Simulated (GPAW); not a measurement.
# Angle-resolved view of monolayer T-SnSe2, strain -4 %, part 2 of 2

How far below the vacuum do the levels of monolayer T-SnSe2, strain -4 % lie, and where along the normal do they sit? Spin–orbit coupling is left out of the bands unless a step names it.

GPAW 26.7.0; DFT, PBEsol, PAW datasets of GPAW, plane waves, scalar-relativistic.

So far: Set-up; Relaxation.

**2. Relaxation (continued)**

Relaxation path:

```tsv
step	energy less that of the first step (eV)	largest force (eV/Å)
1	0.0000	1.2614
2	-0.0411	1.0294
3	-0.1260	0.0559
4	-0.1263	0.0240
```

The atoms that moved most (Å):

```tsv
atom	dx	dy	dz	length
Se1	0.000	0.000	0.103	0.103
Se3	0.000	0.000	-0.103	0.103
```

Final coordinates:

```cif
data_structure
_symmetry_space_group_name_H-M 'P 1'
_symmetry_Int_Tables_number 1
_cell_length_a 3.6586
_cell_length_b 3.6586
_cell_length_c 18.0557
_cell_angle_alpha 90.000
_cell_angle_beta 90.000
_cell_angle_gamma 120.000
_cell_volume 209.30
loop_
_atom_site_label
_atom_site_type_symbol
_atom_site_fract_x
_atom_site_fract_y
_atom_site_fract_z
_atom_site_occupancy
Se1 Se 0.33333 0.66667 0.59030 1
Sn2 Sn 0.00000 0.00000 0.50000 1
Se3 Se 0.66667 0.33333 0.40970 1
```

A gap read on the k-mesh alone can miss the band edges.

Numbers from this step:

```
free energy                                                         : -12.92 eV
Fermi energy                                                        : -1.310 eV
gap on the k-mesh                                                   : 0.5858 eV
ionisation potential, upper face                                    : 5.588 eV
upper vacuum level less the lowest empty level (Kohn–Sham affinity) : 5.003 eV
ionisation potential, lower face                                    : 5.588 eV
```

The relaxation ends 42 meV an atom lower, with a reported largest force of 0.024 eV/Å.

**3. Layer-resolved bands, DOS and potential**

The main run: bands along the zone's path, the DOS and the planar potential.

Contents of run.py:

```python
import json
import numpy as np
from ase import Atoms
from ase.parallel import paropen
from gpaw import GPAW, PW, FermiDirac, Mixer, MixerDif, setup_paths

setup_paths.insert(0, '.')
atoms = Atoms(['Se', 'Sn', 'Se'],
              cell=[[3.65856, 0.0, 0.0], [-1.82928, 3.168406, 0.0], [0.0, 0.0, 18.055728]],
              scaled_positions=[[0.333333, 0.666667, 0.5903], [-0.0, 0.0, 0.5], [0.666667, 0.333333, 0.4097]],
              pbc=(True, True, True))
params = dict(mode=PW(420),
              xc='PBEsol',
              kpts={'size': (12, 12, 1), 'gamma': True},
              occupations=FermiDirac(0.02),
              nbands=-8,
              maxiter=200,
              txt='gs.txt',
              mixer=Mixer(0.05, 8, 80))
atoms.calc = calc = GPAW(**params)
atoms.get_potential_energy()
ef = calc.get_fermi_level()
nk, ns = len(calc.get_ibz_k_points()), calc.get_number_of_spins()
out = dict(free=atoms.get_potential_energy(force_consistent=True), ef=ef, nel=calc.get_number_of_electrons(), cell=atoms.cell[:], frac=atoms.get_scaled_positions(wrap=False),
           eig=[[calc.get_eigenvalues(k, s) for k in range(nk)] for s in range(ns)], forces=atoms.get_forces(apply_constraint=False))
out['v'] = calc.get_electrostatic_potential().mean(axis=(0, 1))
out['site_potential'] = calc.get_atomic_electrostatic_potentials()
dos = calc.dos(shift_fermi_level=False)
e = ef + np.arange(-30, 12, 0.05)
out['e'], out['dos'] = e - ef, dos.raw_dos(e, width=0.12)
kpts = [[0.333333, 0.333333, 0.0], [0.316667, 0.316667, 0.0], [0.3, 0.3, 0.0], [0.283333, 0.283333, 0.0], ..., [0.35, 0.3, 0.0]]  # list cut here
bands = calc.fixed_density(kpts=kpts, symmetry='off', txt='bands.txt', convergence={'bands': -2})
out['band_e'] = [[bands.get_eigenvalues(k, s) for k in range(len(kpts))] for s in range(ns)]
bands.write('bands.gpw', mode='all')
with paropen('out.json', 'w') as f:
    json.dump(out, f, default=lambda a: a.tolist())
```

Command:

```
$ gpaw-setup -f PBEsol Se > setup.log
$ gpaw-setup -f PBEsol Sn > setup.log
$ OMP_NUM_THREADS=1 mpirun -n 2 gpaw python run.py > run.log
```

Numbers of over 12 decimals in the logs are rounded to 6 here.

What it wrote:

```text
__  _  _
 | _ |_)|_||  |
 |__||  | ||/\| - 26.7.0

units:  Angstrom and eV
cores:  2
OpenMP: True

Versions:

Paths:
        _gpaw.cpython-312-x86_64-linux-gnu.so

Git-hashes:

OMP_NUM_THREADS: 1

Environment variables:
  GPAW_CPUPY:          False
  GPAW_DEBUG:          False
  GPAW_MPI_BACKEND:    cgpaw
  GPAW_MPI_OPTIONS:    None
  GPAW_NO_C_EXTENSION: False
  GPAW_NO_GPU_MPI:     False
  GPAW_TRACE:          False
  GPAW_USE_GPUS:       False

Input parameters:
  mode=PW(ecut=420.0),
  kpts=MonkhorstPack(size=(12, 12, 1), gamma=True),
  maxiter=200,
  mixer=Pulay(name='pulay', nmaxold=8, beta=0.05, weight=80, sigma=0.015, g_ss=None),
  nbands=-8,
  occupations=Occupations(name='fermi-dirac', width=0.02, fixmagmom=False),
  xc=XC(name='PBEsol')

Diagonalizing LCAO Hamiltonian
Converting LCAO to pw mode

        Se

       Sn

            Se

Atoms  # Å, Bohr magnetons
|   | symbol |         x |        y |         z |    initial magnetic moments |
|---|--------|-----------|----------|-----------|-----------------------------|
| 0 |     Se | -0.000002 | 2.112272 | 10.658296 | ( 0.0000,  0.0000,  0.0000) |
| 1 |     Sn |  0.000000 | 0.000000 |  9.027864 | ( 0.0000,  0.0000,  0.0000) |
| 2 |     Se |  1.829282 | 1.056134 |  7.397432 | ( 0.0000,  0.0000,  0.0000) |

Unit cell  # Å
| periodic |         x |        y |         z |   lengths |     angles |
|----------|-----------|----------|-----------|-----------|------------|
|      yes |  3.658560 | 0.000000 |  0.000000 |  3.658560 |  90.000000 |
|      yes | -1.829280 | 3.168406 |  0.000000 |  3.658560 |  90.000000 |
|      yes |  0.000000 | 0.000000 | 18.055728 | 18.055728 | 119.999999 |

Number of symmetries: 2
Symmetry operations  # r_c * U_cc + t_c -> r_c
|   | kind |            matrix            |
|---|------|------------------------------|
| 0 |  E   |  1, 0, 0,  0, 1, 0,  0, 0, 1 |
| 1 |  i   | -1, 0, 0,  0,-1, 0,  0, 0,-1 |

BZ-sampling:
  Number of BZ points: 144
  Number of IBZ points: 74

  Monkhorst-Pack size: [12, 12, 1]
  Monkhorst-Pack shift: [0.041667, 0.041667, 0.0]

K-points  # in reciprocal-cell coordinates
|     |                                coordinates |     weight |
|-----|--------------------------------------------|------------|
|   0 | ( -0.00000000,  -0.00000000,   0.00000000) | 0.00694444 |
|   1 | ( -0.00000000,   0.08333333,   0.00000000) | 0.01388889 |
|   2 | ( -0.00000000,   0.16666667,   0.00000000) | 0.01388889 |
|   3 | ( -0.00000000,   0.25000000,   0.00000000) | 0.01388889 |
|   4 | ( -0.00000000,   0.33333333,   0.00000000) | 0.01388889 |
|   5 | ( -0.00000000,   0.41666667,   0.00000000) | 0.01388889 |
|   6 | ( -0.00000000,   0.50000000,   0.00000000) | 0.00694444 |
|   7 | (  0.08333333,  -0.41666667,   0.00000000) | 0.01388889 |
|   8 | (  0.08333333,  -0.33333333,   0.00000000) | 0.01388889 |
|   9 | (  0.08333333,  -0.25000000,   0.00000000) | 0.01388889 |
| ... |                                            |            |
|  73 | (  0.50000000,   0.50000000,   0.00000000) | 0.00694444 |

Plane wave coefficients: 4124
Cutoff: 420.0 eV

Spin-components: 1 (collinear spins)
Bands:           21
Projectors:      16
Spin-degeneracy: 2
Datatype:        complex128

  Storage: CPU
  Wave functions: 101_171_616 bytes (50_585_808 per core)
  Projectors: 110_807_008 bytes (55_403_504 per core)

Parallelization:
  kpt:    2
  domain: 1
  band:   1

Density:
  Valence electrons: 26.0
  Components: 1
  Grid points: [18 18 90]
  Charge: 0.0  # |e|

Potential:
  Grid points: [18 18 90]

species:
  Se:
    name:    Selenium
    Z:       34.0
    valence: 6
    core:    28
    charge:  0.0  # [|e|]
    compensation charges:
      type: gauss
      rc: 0.27  # [Å]
      lmax: 2
    cutoffs:
      filter: 1.77  # [Å]
      core: 2.67  # [Å]
    projectors
    | kind |    occ | energy [eV] | rcut [Å] |
    |------|--------|-------------|----------|
    |   4s |  2.000 |     -17.281 |    0.847 |
    |   4p |  4.000 |      -6.511 |    1.005 |
    |    s |        |       9.930 |    0.847 |
    |    p |        |      20.700 |    1.005 |
    |    d |        |       0.000 |    0.847 |

    Using partial waves for Se as LCAO basis

  Sn:
    name:    Tin
    Z:       50.0
    valence: 14
    core:    36
    charge:  0.0  # [|e|]
    compensation charges:
      type: gauss
      rc: 0.38  # [Å]
      lmax: 2
    cutoffs:
      filter: 2.23  # [Å]
      core: 2.35  # [Å]
    projectors
    | kind |    occ | energy [eV] | rcut [Å] |
    |------|--------|-------------|----------|
    |   5s |  2.000 |     -10.584 |    1.201 |
    |   5p |  2.000 |      -3.711 |    1.270 |
    |   4d | 10.000 |     -25.798 |    1.185 |
    |    s |        |      16.628 |    1.201 |
    |    p |        |      23.501 |    1.270 |
    |    d |        |       1.413 |    1.185 |

    Using partial waves for Sn as LCAO basis

Reference energy: -300052.566556  # eV

eigensolver:
  PPCG
  Converge bands: occupied
  niter=2

density mixing:
  Pulay-Mixer
  Linear mixing parameters: 0.05
  Old densities: 8
  Fourier metric: weight=80, sigma=0.015

occupation numbers:
  Fermi-Dirac:
    width: 0.0200  # eV

poisson solver:
  ecut: 3360.0  # eV

xc functional:
  name: PBEsol with 2 nearest neighbor stencil

Initialization done in: 3.250 s

convergence criteria:
- Maximum [total energy] change in last 3 cyles: 0.0005 eV / valence electron
- Maximum integral of absolute [dens]ity change: 0.0001 electrons / valence electron
- Maximum integral of absolute [eigenst]ate change: 4e-08 eV^2 / valence electron
maximum number of iterations: 200

SCF iterations
|iter     |     time |      energy | eigst |  dens |
|---------|----------|-------------|-------|-------|
|iter:   1|          |  -13.161938 | +0.09 |       |
|iter:   2|          |  -13.122557 | -1.96 | -1.25 |
|iter:   3|          |  -12.963164 | -2.08 | -1.29 |
|iter:   4|          |  -12.950670 | -2.91 | -1.54 |
|iter:   5|          |  -12.941086 | -2.96 | -1.69 |
|iter:   6|          |  -12.939204c| -3.60 | -2.01 |
|iter:   7|          |  -12.938566c| -4.30 | -2.67 |
|iter:   8|          |  -12.938586c| -5.24 | -3.15 |
|iter:   9|          |  -12.938575c| -6.10 | -3.27 |
|iter:  10|          |  -12.938578c| -6.55 | -3.75 |
|iter:  11|          |  -12.938579c| -6.60 | -3.81 |
|iter:  12|          |  -12.938580c| -7.60c| -4.66c|

Converged in 12 steps
SCF loop duration: 54.560 s (4.547 s/step)
Energy contributions relative to reference atoms: (reference = -300052.566556)

Energy contributions:
  Kinetic:          29.894210
  Coulomb:         -26.746585
  Zero:             -0.137984
  External:          0.000000
  Xc:              -15.948220
  Entropy:          -0.000000
  Spinorbit:         0.000000
  ----------------------------
  Free energy:     -12.938580
  Extrapolated:    -12.938580

dipole moment: (-6.113302, -10.588550, 0.000145)  # |e|*Ang

Fermi level: -1.295
Eigenvalues  # (at kpt = [-0.000, -0.000, 0.000])
| band index |      eig [eV] | occ [0-2] |
|------------|---------------|-----------|
|          0 |       -22.946 |     2.000 |
|        ... |               |           |
|          5 |       -15.896 |     2.000 |
|          6 |       -14.455 |     2.000 |
|          7 |        -7.910 |     2.000 |
|          8 |        -3.508 |     2.000 |
|          9 |        -2.035 |     2.000 |
|         10 |        -2.035 |     2.000 |
|         11 |        -1.616 |     2.000 |
|         12 |        -1.616 |     2.000 |
|         13 |         0.248 |     0.000 |
|         14 |         1.697 |     0.000 |
|         15 |         3.189 |     0.000 |
|         16 |         3.189 |     0.000 |
|         17 |         3.570 |     0.000 |
|         18 |         3.770 |     0.000 |
|         19 |         4.611 |     0.000 |
|         20 |         5.971 |     0.000 |

Gap: 0.552 eV
Transition (v -> c):
  (s=0, k=11, n=12, [0.08, -0.08, 0.00]) -> (s=0, k=73, n=13, [0.50, 0.50, 0.00])
Direct/indirect transitions are different
Direct gap: 1.084 eV
Transition at: (s=0, k=73, n=12, [0.50, 0.50, 0.00])

Forces  # eV/Ang
|        x |        y |        z |
|----------|----------|----------|
|  0.00001 | -0.00000 |  0.01715 |  # Se   0
|  0.00000 |  0.00000 |  0.00000 |  # Sn   1
| -0.00001 |  0.00000 | -0.01715 |  # Se   2

Force computation time: 0.269  # s

timing:  # [seconds]
  Total:  94.572  # ━━━━━━━━━━━━━━━━━━━━━━━━━━━━━━━━━━━━━━━━━━━━━━━━━━━━━━━━━
  Init:    2.793  # ━╸
  SCF:    54.560  # ━━━━━━━━━━━━━━━━━━━━━━━━━━━━━━━━━
  Forces:  0.269  #

Max RSS: 358.672  # MiB
```

Elapsed: 97 s, on 2 MPI ranks of Intel Xeon at 2.80GHz (Skylake/Cascade Lake), shared host.

This step gave:

```yaml
free_energy: -12.94 eV
fermi_energy: -1.295 eV
gap_on_the_k_mesh: 0.5520 eV
ionisation_potential_upper_face: 5.561 eV
upper_vacuum_level_less_the_lowest_empty_level_kohn_sham_affinity: 5.009 eV
ionisation_potential_lower_face: 5.561 eV
```

A(k,E), total over k along the path and E. Zero: valence-band maximum.

Ten even steps from '_' (0.05 eV⁻¹) to '@' (2.89 eV⁻¹), each cell a mean:
```
**++==----==**####**++********==......::--========++++******
__....::::......::==++::..::====--==--============::..______
____________________..----==::......______......____________
______________..::::..............__________________________
________..------::----::..::------::________________________
::::----::..__________::----..____::--..____________..::::::
::....______________________________..--::..____..----::::::
______________________........__________::--------..________
________________..::==##%%##====----::............__________
______......::--**##**@@@@@@##--::::----========--..________
----====--==****--::**==::--**##++::::----------==**++==----
**++==--==========%%**::::::++**%%%%**==::::::::::::--++++**
__....::--==--::**++::::::::::======--======----::..________
____..----....++==______________--::--==----====++==::______
..::==::::--**==__________________--....::::::::::++**==::..
**++======++--____________________..--..____________::++****
%%##++====..__________________________--::..________..--**%%
........________________________________::----::--------....
____________________________________________........________
____________..::::::::::::::::::::::..______________________
________..----::::....::::::......::----..__________________
..::::--::..__________________________..::--::::::::::::....
```
Columns: k along the path (Å⁻¹) from 0 to 2.71; rows upwards: E (eV) from -7.42 to 4.75.

A(k,E), top over k along the path and E. Zero: valence-band maximum.

Values in eV⁻¹, 12 rows by 16 columns, each cell a mean:
```
0.29 0.25 0.25 0.33 0.39 0.37 0.25 0.30 0.25 0.22 0.27 0.35 0.38 0.33 0.31 0.30
0.03 0.04 0.05 0.05 0.09 0.12 0.21 0.18 0.14 0.09 0.07 0.10 0.11 0.05 0.03 0.03
0.07 0.12 0.22 0.22 0.20 0.22 0.19 0.22 0.21 0.17 0.04 0.03 0.03 0.03 0.05 0.06
0.23 0.18 0.07 0.04 0.04 0.06 0.11 0.08 0.05 0.10 0.21 0.14 0.09 0.19 0.24 0.23
0.04 0.04 0.04 0.05 0.12 0.38 0.64 0.48 0.31 0.26 0.19 0.22 0.25 0.11 0.04 0.04
0.24 0.29 0.31 0.47 0.56 0.58 0.59 0.67 0.47 0.26 0.36 0.45 0.46 0.47 0.31 0.24
0.37 0.35 0.42 0.42 0.49 0.50 0.29 0.35 0.57 0.56 0.37 0.28 0.25 0.20 0.33 0.38
0.08 0.24 0.24 0.29 0.30 0.06 0.05 0.05 0.15 0.26 0.31 0.34 0.38 0.41 0.22 0.07
0.52 0.35 0.36 0.24 0.04 0.02 0.02 0.02 0.03 0.15 0.16 0.07 0.06 0.09 0.32 0.51
0.18 0.21 0.10 0.03 0.02 0.02 0.02 0.02 0.02 0.03 0.12 0.22 0.21 0.22 0.24 0.19
0.02 0.03 0.03 0.08 0.15 0.16 0.16 0.16 0.16 0.12 0.05 0.04 0.06 0.05 0.03 0.02
0.05 0.10 0.14 0.12 0.07 0.07 0.07 0.07 0.07 0.09 0.15 0.13 0.08 0.07 0.06 0.05
```
Columns: k along the path (Å⁻¹) from 0 to 2.71; rows upwards: E (eV) from -7.42 to 4.75.

A(k,E), middle over k along the path and E. Zero: valence-band maximum.

Ten even steps from '0' (0.01 eV⁻¹) to '9' (0.71 eV⁻¹), each cell a mean:
```
775446887669997411112333346887
112332112452124433333322321111
000000000012221111000001000000
000000012110100110000000000000
000113332232113333000000000000
233331000002320002410000001222
211000000000000000143100133222
000000000000000000002344310000
000000000011211000000011000000
000000001123432100000000000000
111111111131013321111111111111
221111112431012334321111111122
000012113311111221123322100000
000110133000000021112234541000
012113530000000002101222245310
334454200000000001210000002443
664321000000000000022000000256
011000000000000000001222222210
000000000000000000000011100000
000000133433333433100000000000
000125532222222223452100000000
234541000000000000014543333332
```
Columns: k along the path (Å⁻¹) from 0 to 2.71; rows upwards: E (eV) from -7.42 to 4.75.

Peaks of A(k,E) at the labelled points: for each region the eleven nearest the zero at most, each over 6 % of that point's highest, and the highest may be left out; weight and spread sum the levels within three half widths or 0.3 eV, so near peaks share levels. Peaks of the spectral function, the first 40 of 56 rows:

```tsv
point	weight on	E (eV)	A (1/eV)	weight near the peak	rms spread of levels (eV)
K	total	-4.26	3.665	3	0.151
K	total	-1.42	3.217	2	0
K	total	1.48	1.622	1	0
K	total	4.7	3.195	2	0
K	top	-4.26	0.888	0.759	0.156
K	top	-1.42	1.046	0.652	0
K	top	1.48	0.515	0.318	0
K	top	4.7	0.789	0.493	0
K	middle	-4.28	0.704	0.465	0.085
K	middle	-1.42	0.27	0.165	0
K	middle	1.48	0.366	0.227	0
K	middle	4.7	0.909	0.57	0
Γ	total	-6.34	1.605	1	0
Γ	total	-1.94	1.697	1	0
Γ	total	-0.44	3.846	4	0.21
Γ	total	-0.06	3.844	4	0.21
Γ	total	1.82	1.712	1	0
Γ	total	3.28	1.731	1	0
Γ	total	4.78	3.756	4	0.251
Γ	top	-6.34	0.425	0.264	0
Γ	top	-1.94	0.547	0.322	0
Γ	top	-0.44	1.293	1.404	0.209
Γ	top	-0.06	1.399	1.404	0.209
Γ	top	1.82	0.424	0.244	0
Γ	top	3.28	0.397	0.229	0
Γ	top	4.78	0.656	0.872	0.255
Γ	middle	-6.34	0.541	0.339	0
Γ	middle	-1.94	0.162	0.094	0
Γ	middle	-0.46	0.393	0.334	0.198
Γ	middle	-0.08	0.259	0.334	0.198
Γ	middle	1.82	0.355	0.213	0
Γ	middle	3.28	0.302	0.169	0
Γ	middle	4.76	1.349	0.889	0.117
M	total	-5.18	1.633	1	0
M	total	-3	1.819	2	0.289
M	total	-2.42	1.85	2	0.289
M	total	-1.3	1.794	1	0
M	total	-0.54	1.789	1	0
M	total	0.54	1.691	1	0
M	total	3.84	1.75	1	0
```

From the valence-band maximum. Table of planar mean, electrostatic potential by z:

```tsv
z (Å)	planar mean, electrostatic potential (eV)
0.0	5.56
0.5	5.56
1.0	5.56
1.5	5.56
2.0	5.56
2.5	5.56
3.0	5.56
3.5	5.56
4.0	5.56
4.5	5.55
5.0	5.53
5.5	5.41
6.0	4.89
6.5	2.53
7.0	-6.46
7.5	-14.8
8.0	-4.90
8.5	-7.65
9.0	-16.2
9.5	-8.75
10.0	-4.45
10.5	-13.9
11.0	-8.09
11.5	1.98
12.0	4.76
12.5	5.39
13.0	5.52
13.5	5.55
14.0	5.56
14.5	5.56
15.0	5.56
15.5	5.56
16.0	5.56
16.5	5.56
17.0	5.56
17.5	5.56
```

The DOS has structure finer than the step of the table below, so its rows give means over 1 eV, whole bins alone (the curve runs from -22.8 to 5.83 eV). Peaks (eV: height): -21.4: 36.1, -12.0: 4.82, -1.3: 5.52, 4.9: 5.11.

Table of DOS by E, zero at the valence-band maximum; means over each step:

```tsv
E (eV)	DOS (states/eV/cell)
-22	0.700
-21	9.30
-20	0
-19	0
-18	0
-17	0
-16	0
-15	9.6e-4
-14	0.545
-13	1.34
-12	2.11
-11	0
-10	0
-9	0
-8	0.240
-7	1.25
-6	0.512
-5	0.920
-4	1.25
-3	2.03
-2	2.09
-1	3.00
0	0.735
1	0.763
2	1.14
3	0.0987
4	1.80
5	3.43
```

Electrostatic potential energy averaged over the atom's compensation charge by atom:

```tsv
atom	electrostatic potential energy averaged over the atom's compensation charge (eV)
Se1	-183
Sn2	-106
Se3	-183
```

States with weight above 0.08 nearest the zero at K of the zone, within the window kept, -7.6 to 4.9 eV (levels that the program groups as degenerate share a row):

```tsv
E (eV)	weight, total	weight, top	weight, middle
-7.56	1.00	0.10	0.36
-4.28	2.00	0.47	0.43
-3.96	1.00	0.29	0.04
-1.41	2.00	0.65	0.17
1.49	1.00	0.32	0.23
4.71	2.00	0.49	0.57
```

States with weight above 0.08 nearest the zero at Γ of the zone, within the window kept, -7.6 to 4.9 eV (levels that the program groups as degenerate share a row):

```tsv
E (eV)	weight, total	weight, top	weight, middle
-6.33	1.00	0.27	0.34
-1.93	1.00	0.32	0.09
-0.46	2.00	0.66	0.22
-0.04	2.00	0.74	0.11
1.83	1.00	0.24	0.21
3.27	1.00	0.23	0.17
4.77	2.00	0.32	0.83
```

States with weight above 0.08 nearest the zero at M of the zone, within the window kept, -7.6 to 4.9 eV (levels that the program groups as degenerate share a row):

```tsv
E (eV)	weight, total	weight, top	weight, middle
-7.51	1.00	0.17	0.37
-5.18	1.00	0.28	0.18
-3.00	1.00	0.30	0.21
-2.42	1.00	0.26	0.21
-1.29	1.00	0.34	0.12
-0.53	1.00	0.40	0.02
0.55	1.00	0.26	0.27
3.84	1.00	0.27	0.16
4.72	1.00	0.32	0.17
```

The largest force component on a free atom is 0.017 eV/Å, so the atoms are at rest for these settings too.

**4. Outcome**

```yaml
ionisation_potential: 5.56 eV
electron_affinity_kohn_sham: 5.01 eV
```

The valence top of monolayer T-SnSe2, strain -4 % lies 5.56 eV below the vacuum and the lowest empty level 5.01 eV. The gap on the path is indirect, from a point between Γ and M to M. The strain counts from the parent's lattice, not from this functional's own. Spin–orbit coupling is left out, which matters for the heavy atoms here. The affinity uses the Kohn–Sham gap, which is too small, so the true affinity is lower and the true ionisation potential usually higher.

[Logs are printed without paths, hosts, clocks, repeated set-up lines and the standing remarks that a program may print on its own settings, such as how far it seeks lower states.]

[Hosts, paths, dates, database ids (printed as entryN), source tags and the programs' standing remarks are cut or masked in the printed files.]

[Maps of the electrostatic potential energy from the unnamed code leave out the sawtooth potential of an applied field or a dipole correction, so their vacuum need not be flat; work functions include it.]
